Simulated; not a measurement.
# LiMg (Pm-3m): heat capacity C_V against temperature, fitted and tested on a withheld row

System: LiMg (Pm-3m), 1 Li and 1 Mg in the cell. Cell as run: a = 3.414, b = 3.414, c = 3.414 Å, angles 90.0, 90.0, 90.0°, 2 atoms. From the study “LiMg (Pm-3m): from the cell to its phonons”.

Method: DFT PBEsol, scalar-relativistic, plane waves, PAW. Settings shared by all rows: cutoff 420 eV, 12×12×12 k-mesh, 4×4×4 q-mesh, Methfessel-Paxton occupations, smearing width 0.15 eV. The program's warnings: eigensolver not converged. The phonon runs are without spin polarisation, although the cell has an odd electron count. A phonon run warned that its eigensolver left some bands unconverged in a pass. These are harmonic frequencies at zero temperature: anharmonic shifts, linewidths and thermal expansion are left out.

Harmonic thermodynamic functions per atom, from the density of states. Interpolated from a 4×4×4 q mesh.

The table, with one value held back:

| temperature (K) | heat capacity C_V (J/mol-atom/K) |
| --- | --- |
| 0 | 0.00 |
| 50 | 4.64 |
| 100 | 12.30 |
| 200 | 19.96 |
| 300 | 22.48 |
| 400 | 23.50 |
| 500 | 24.00 |
| 600 | 24.28 |
| 700 | ? |
| 800 | 24.57 |
| 900 | 24.64 |
| 1000 | 24.70 |

**Question.** What heat capacity C_V should the row at temperature = 700 K hold? Fit a suitable law to the other rows.

**Law.** At high temperature the harmonic heat capacity approaches 3R as C_V = 3R (1 − Θ²/20T² + b/T⁴), a parabola in 1/T², with Θ the second-moment Debye temperature. Only rows above 0.85 × 3R are used. In symbols, C_V = c0 + c1 w + c2 w², w = 10⁴/T², with heat capacity C_V in J/mol-atom/K.

**Fit.** Least squares on 7 rows gives c0 = 24.9397, c1 = -24.2228 and c2 = 18.7822.

| temperature (K) | w | computed | fit | computed − fit |
| --- | --- | --- | --- | --- |
| 300 | 0.11111 | 22.48 | 22.480 | 0.000 |
| 400 | 0.0625 | 23.50 | 23.499 | 0.001 |
| 500 | 0.04 | 24.00 | 24.001 | -0.001 |
| 600 | 0.027778 | 24.28 | 24.281 | -0.001 |
| 800 | 0.015625 | 24.57 | 24.566 | 0.004 |
| 900 | 0.012346 | 24.64 | 24.644 | -0.004 |
| 1000 | 0.01 | 24.70 | 24.699 | 0.001 |

The intercept, 24.94, stands against 3R = 24.94 J/(mol K). From the linear term, Θ = √(−20 × 10⁴ c1 / c0) = 441 K.

**Prediction.** At temperature = 700 K, w = 0.020408, so the law predicts 24.453 J/mol-atom/K. The computed value is 24.45 J/mol-atom/K, within one unit of its last digit of the prediction. The row lies between fitted rows, so this is an interpolation. The miss is of the size of the rounding of the printed values.

The run (DFPT phonons, PBEsol, LiMg, 2 atoms, k-mesh 12×12×12, cutoff 420 eV, q-mesh 4×4×4) took 1.7 min on 4 threads of Arm Neoverse V2, shared host.

[Hosts, paths, dates, database ids (printed as entryN), source tags and the programs' standing remarks are cut or masked in the printed files.]
